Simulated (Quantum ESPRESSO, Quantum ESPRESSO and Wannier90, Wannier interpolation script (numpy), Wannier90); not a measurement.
## Strain and the Hall conductivities of Os

Aim: follow the Hall conductivities of Os as the cell is strained.

Method: PBE, plane waves, spinors with spin–orbit coupling; Wannier interpolation, in Quantum ESPRESSO and Wannier90.

Most raw output is cut from this account.

**1. Set-up**

The structure is hexagonal, space group P6_3/mmc (No. 194). Conventional cell: a = 2.734 Å, b = 2.734 Å, c = 4.320 Å, α = 90.00°, β = 90.00°, γ = 120.00°. Nearest to Os lie 12 Os at 2.68 to 2.73 Å.

The cell is taken from the Crystallography Open Database. 

**2. Self-consistent run, Quantum ESPRESSO**

A spin Hall current needs spin–orbit coupling here, so the states are spinors from the start. The run fixes the density and the energy scale for the windows of the Wannier step.

scf.in reads:

```
&control
  calculation = 'scf', prefix = 'w', outdir = './tmp', pseudo_dir = './pseudo'
/
&system
  ibrav = 0, nat = 2, ntyp = 1
  ecutwfc = 63
  occupations = 'smearing', smearing = 'fd', degauss = 0.003675
  nbnd = 55
  noncolin = .true., lspinorb = .true.
/
&electrons
  conv_thr = 1e-09, mixing_beta = 0.4, mixing_mode = 'plain', electron_maxstep = 100
/
CELL_PARAMETERS angstrom
 2.73410000 0.00000000 0.00000000
 -1.36705000 2.36780006 0.00000000
 0.00000000 0.00000000 4.31970000
ATOMIC_SPECIES
 Os 1.0 Os.upf
ATOMIC_POSITIONS crystal
 Os 0.33333333 0.66666667 0.25000000
 Os 0.66666667 0.33333333 0.75000000
K_POINTS automatic
 9 9 5 0 0 0
```

The run is started by

```sh
OMP_NUM_THREADS=1 mpirun -n 4 pw.x -nk 4 -in scf.in > scf.out
```

Elapsed: 22 s, on 4 MPI ranks of Intel Xeon Platinum 8559C (Emerald Rapids), shared host.

Numbers from this step:

| Property | Result |
| --- | --- |
| Fermi energy | 26.47 eV |

The run, held to time reversal, converged; its Fermi energy lies at 26.47 eV on this program's zero.

**3. States on the Wannier mesh**

This interface needs every point of a uniform mesh, without symmetry, and many empty states for the outer window.

nscf.in reads:

```
&control
  calculation = 'nscf', prefix = 'w', outdir = './tmp', pseudo_dir = './pseudo', verbosity = 'low'
/
&system
  ibrav = 0, nat = 2, ntyp = 1
  ecutwfc = 63
  occupations = 'smearing', smearing = 'fd', degauss = 0.003675
  nbnd = 90
  noncolin = .true., lspinorb = .true.
  nosym = .true., noinv = .true.
/
&electrons
  conv_thr = 1e-09, mixing_beta = 0.4, mixing_mode = 'plain', electron_maxstep = 100, diago_full_acc = .true.
/
CELL_PARAMETERS angstrom
 2.73410000 0.00000000 0.00000000
 -1.36705000 2.36780006 0.00000000
 0.00000000 0.00000000 4.31970000
ATOMIC_SPECIES
 Os 1.0 Os.upf
ATOMIC_POSITIONS crystal
 Os 0.33333333 0.66666667 0.25000000
 Os 0.66666667 0.33333333 0.75000000
K_POINTS crystal
108
 0.0000000000 0.0000000000 0.0000000000 0.00925926
 0.0000000000 0.0000000000 0.3333333333 0.00925926
 0.0000000000 0.0000000000 0.6666666667 0.00925926
 ... (the rest of the uniform mesh)
```

The run is started by

```sh
OMP_NUM_THREADS=1 mpirun -n 4 pw.x -nk 4 -in nscf.in > nscf.out
```

The job ended after 74 s (4 MPI ranks; 4.9 min of CPU time).

**4. The interface to Wannier90**

Overlaps between neighbouring points give spreads and the position operator; the spin matrices serve the spin current.

pw2wan.in reads:

```
&inputpp
  outdir = './tmp', prefix = 'w', seedname = 'w'
  write_mmn = .true., write_amn = .true., write_spn = .true., spn_formatted = .true.
/
```

The run is started by

```sh
OMP_NUM_THREADS=1 mpirun -n 4 pw2wannier90.x -in pw2wan.in > pw2wannier90.out
```

Run time: 23 s. Hardware: 4 MPI ranks.

**5. Wannier90**

The subspace is chosen for smoothness across the zone with the frozen states kept; with no localisation steps the functions are the projections of the trial orbitals on that subspace.

w.win reads:

```
num_wann = 36
num_bands = 74
exclude_bands = 1-16
dis_win_max = 70.27
dis_froz_max = 29.47
dis_num_iter = 40
dis_conv_tol = 1e-7
dis_mix_ratio = 0.8
num_iter = 0
conv_tol = 1e-6
conv_window = 4
num_print_cycles = 50
guiding_centres = true
spinors = true
spn_formatted = true
write_u_matrices = true
begin projections
f=0.333333,0.666667,0.250000:s;p;d
f=0.666667,0.333333,0.750000:s;p;d
end projections
begin unit_cell_cart
ang
 2.73410000 0.00000000 0.00000000
 -1.36705000 2.36780006 0.00000000
 0.00000000 0.00000000 4.31970000
end unit_cell_cart
begin atoms_frac
Os 0.33333333 0.66666667 0.25000000
Os 0.66666667 0.33333333 0.75000000
end atoms_frac
mp_grid = 6 6 3
begin kpoints
 0.0000000000 0.0000000000 0.0000000000
 0.0000000000 0.0000000000 0.3333333333
 0.0000000000 0.0000000000 0.6666666667
 ... (the rest of the uniform mesh)
end kpoints
```

The run is started by

```sh
OMP_NUM_THREADS=1 mpirun -n 4 wannier90.x w > wannier90.out
```

Wannier90's subspace iteration was stopped at its cap, which is common practice; the check of the interpolation is the first test of the model.

Read from the output:

| Quantity | Value |
| --- | --- |
| gauge-invariant spread | 30.47 Å² |
| diagonal spread | 0.03724 Å² |
| off-diagonal spread | 21.71 Å² |
| total spread | 52.22 Å² |

Interpolated by postw90 (geninterp) along a path through the zone, the model misses the run's bands near the Fermi energy by 22 meV r.m.s. (223 meV at most).

**6. Interpolation on dense meshes**

The spin Berry curvature peaks sharply where spin–orbit coupling splits states near the Fermi energy, so the sum is repeated on finer meshes, and a temperature smooths the occupation step.

A script takes Wannier90's subspace and gauge as they are, with no iterations of its own, and reads the exact spin matrices. Pairs of states closer than 0.02 eV are damped in the spin and orbital sums (the key broadening serves the optics alone). Meshes are rounded to multiples of the Wannier mesh, and the results are averaged over the point group, which imposes its zeros and equalities. 

berry.in reads:

```
seed = w
model = wannier90
reduce_mesh = true
fermi_energy = 26.47242
temperature = 300
threads = 4
electrons = 16
meshes = 30 30 15  60 60 30  90 90 45
outer_window = 15.13 70.27
frozen_window = 15.13 29.47
broadening = 0.2
```

The run is started by

```sh
python berry.py berry.in
```

Counting electrons on the dense mesh moves the Fermi energy by -118 meV from the typed one; the mesh and smearing of the self-consistent run and the miss of the model all enter. All sums of the script use the moved value.

The model follows the run's bands within 1.5 eV of the Fermi energy to 22 meV r.m.s. and 223 meV at worst, inside the 50 and 400 meV that were set as limits.

On the meshes from coarse to fine the spin Hall component z:xy at 300 K reads -62, -55 and -63 (hbar/e) S/cm. The last step changes it by about 13 %, so the sum is not converged.

T = 300 K, mesh [90, 90, 45]. The spin Hall conductivity by shift of the Fermi energy, zero at the neutral filling; values in (hbar/e) S/cm:

```csv
shift of the Fermi energy (eV),z:xy,x:yz,y:zx
-1.50,-271,-288,-347
-1.40,-200,-178,-305
-1.30,-56,-49.1,-250
-1.20,72.9,38.5,-184
-1.10,79.1,62.3,-43.8
-1.00,-21.6,63.8,52
-0.90,-150,-45,7.8
-0.80,-249,-219,-114
-0.65,-304,-299,-162
-0.55,-300,-320,-164
-0.45,-279,-333,-162
-0.35,-242,-336,-155
-0.25,-195,-298,-141
-0.15,-142,-241,-132
-0.05,-91.3,-222,-129
0.00,-63.3,-220,-117
0.05,-35.6,-219,-115
0.15,19.6,-215,-99.4
0.25,80,-193,-76.9
0.35,153,-119,-14.5
0.45,250,28,88.6
0.55,330,199,210
0.65,372,197,278
0.80,425,57.6,359
0.90,484,106,488
1.00,539,87.9,607
1.10,544,-40.3,566
1.20,465,-204,509
1.30,355,-204,555
1.40,309,17.2,635
1.50,339,172,699
```

**7. The state with spin–orbit coupling, Quantum ESPRESSO**

The cell is changed (axial strain -0.040, counted from the unstrained cell), and the chain is run anew.

The cell differs from the one that the last finished run ended in (a 2.734 → 2.790 Å, b 2.734 → 2.790 Å, c 4.320 → 4.147 Å).

scf.in, as its differences from that of step 2:

```diff
@@ -14,5 +14,5 @@
 CELL_PARAMETERS angstrom
- 2.73410000 0.00000000 0.00000000
- -1.36705000 2.36780006 0.00000000
- 0.00000000 0.00000000 4.31970000
+ 2.79047913 0.00000000 0.00000000
+ -1.39523956 2.41662581 0.00000000
+ 0.00000000 0.00000000 4.14691200
 ATOMIC_SPECIES
```

The run is started by

```sh
OMP_NUM_THREADS=1 mpirun -n 4 pw.x -nk 4 -in scf.in > scf.out
```

It took 19 s on 4 MPI ranks; 77 s of CPU time.

Numbers from this step:

* Fermi energy: 26.44 eV

The run, held to time reversal, converged; its Fermi energy lies at 26.44 eV on this program's zero.

**8. Wannier90**

Wannier90 is run for this member, with no localisation steps.

w.win reads:

```
num_wann = 36
num_bands = 74
exclude_bands = 1-16
dis_win_max = 69.18
dis_froz_max = 29.44
dis_num_iter = 40
dis_conv_tol = 1e-7
dis_mix_ratio = 0.8
num_iter = 0
conv_tol = 1e-6
conv_window = 4
num_print_cycles = 50
guiding_centres = true
spinors = true
spn_formatted = true
write_u_matrices = true
begin projections
f=0.333333,0.666667,0.250000:s;p;d
f=0.666667,0.333333,0.750000:s;p;d
end projections
begin unit_cell_cart
ang
 2.79047913 0.00000000 0.00000000
 -1.39523956 2.41662581 0.00000000
 0.00000000 0.00000000 4.14691200
end unit_cell_cart
begin atoms_frac
Os 0.33333333 0.66666667 0.25000000
Os 0.66666667 0.33333333 0.75000000
end atoms_frac
mp_grid = 6 6 4
begin kpoints
 0.0000000000 0.0000000000 0.0000000000
 0.0000000000 0.0000000000 0.2500000000
 0.0000000000 0.0000000000 0.5000000000
 ... (the rest of the uniform mesh)
end kpoints
```

The run is started by

```sh
OMP_NUM_THREADS=1 mpirun -n 4 wannier90.x w > wannier90.out
```

Wannier90's subspace iteration was stopped at its cap, which is common practice; the check of the interpolation is the first test of the model.

Numbers from this step:

| Item | Value |
| --- | --- |
| gauge-invariant spread | 31.47 Å² |
| diagonal spread | 0.03509 Å² |
| off-diagonal spread | 22.69 Å² |
| total spread | 54.20 Å² |

**9. Berry-phase sums**

The same sums are made on Wannier90's model.

berry.in reads:

```
seed = w
model = wannier90
reduce_mesh = true
fermi_energy = 26.43722
temperature = 300
threads = 4
electrons = 16
meshes = 24 24 16  54 54 36  84 84 56
outer_window = 15.14 69.18
frozen_window = 15.14 29.44
broadening = 0.2
```

The run is started by

```sh
python berry.py berry.in
```

The model could not be held against a path, so its sums are not taken as properties.

Read from the output:

| Item | Value |
| --- | --- |
| least singular value of the projections | 0.05640 |

**10. The other members**

The remaining members follow the same steps, on meshes that follow the cell. Their meshes and the values on the three meshes of the zone sum are listed; a run whose values don't stand shows the reason.

```csv
run,SCF mesh,Wannier mesh,finest sum,spin Hall value on the three meshes
axial strain -0.020,9×9×5,6×6×3,90×90×45,"-114, -98, -102"
axial strain +0.020,9×9×5,6×6×3,90×90×45,"-66, -89, -90"
axial strain +0.040,9×9×5,6×6×3,90×90×45,"-94, -107, -109"
```

**11. Side by side**

```csv
run,spin Hall conductivity ((hbar/e) S/cm),"miss along the path near the Fermi energy, r.m.s. (eV)"
unstrained,-63,0.0224
axial strain -0.020,-102,0.0329
axial strain +0.020,-90,0.0148
axial strain +0.040,-109,0.0097
```

The runs together, line y:zx. Spin Hall conductivity, y:zx against shift of the Fermi energy, zero at the neutral filling; values in (hbar/e) S/cm:

```csv
shift of the Fermi energy (eV),unstrained,axial strain -0.020,axial strain +0.020,axial strain +0.040
-1.50,-347,-379,-387,-465
-1.40,-305,-389,-293,-402
-1.25,-224,-388,-192,-274
-1.15,-119,-221,-200,-304
-1.00,52,46.9,-99,-292
-0.90,7.8,-41.2,-65.6,-250
-0.80,-114,-149,-113,-223
-0.65,-162,-174,-168,-228
-0.55,-164,-181,-157,-212
-0.40,-153,-175,-138,-156
-0.30,-149,-175,-119,-122
-0.20,-143,-156,-98.4,-93.4
-0.05,-129,-146,-71.2,-47.8
0.00,-117,-154,-65.5,-33.7
0.05,-115,-148,-51.2,-22.7
0.20,-95.7,-118,-1.9,26
0.30,-46.6,-67,69.9,72.4
0.40,33.2,14.1,184,139
0.55,210,145,275,280
0.65,278,203,349,390
0.80,359,299,429,451
0.90,488,391,546,471
1.00,607,605,527,458
1.15,531,686,480,426
1.25,517,665,525,448
1.40,635,692,586,550
1.50,699,798,648,643
```

The three components z:xy, x:yz and y:zx, in (ħ/e) S/cm:

```csv
run,z:xy,x:yz,y:zx
unstrained,-63,-220,-117
axial strain -0.020,-102,-134,-154
axial strain +0.020,-90,-300,-66
axial strain +0.040,-109,-472,-34
```

**12. Outcome**

```json
{"spin Hall conductivity z:xy, unstrained": "-63 (hbar/e) S/cm", "spin Hall conductivity z:xy, axial strain -0.020": "-102 (hbar/e) S/cm", "spin Hall conductivity z:xy, axial strain +0.020": "-90 (hbar/e) S/cm", "spin Hall conductivity z:xy, axial strain +0.040": "-109 (hbar/e) S/cm"}
```

**Reading.** The component that moves most, x:yz, spans -472 to -134 (ħ/e) S/cm over the 4 runs whose values stand, and z:xy spans -109 to -63. Atoms moved with the cell and were not relaxed. Axial strain changes the main axis by the stated share at fixed volume. Only the intrinsic part is computed; wherever there are carriers, scattering adds side-jump and skew parts of either sign.

[Logs and program files are shortened in this print: banners, set-up blocks, solver, clock and traceback lines can be left out without a mark of their own.]

[Logs are printed without paths, hosts, clocks, repeated set-up lines and the standing remarks that a program may print on its own settings, such as how far it seeks lower states.]

[Hosts, paths, dates, database ids (printed as entryN), source tags and the programs' standing remarks are cut or masked in the printed files.]

[Where a cell is said to come from a database of computed structures, the database is the Materials Project.]

[Lattice constants of own cells that a recipe calls measured were typed without a cited source.]

[This study's Quantum ESPRESSO runs used version 7.5.]
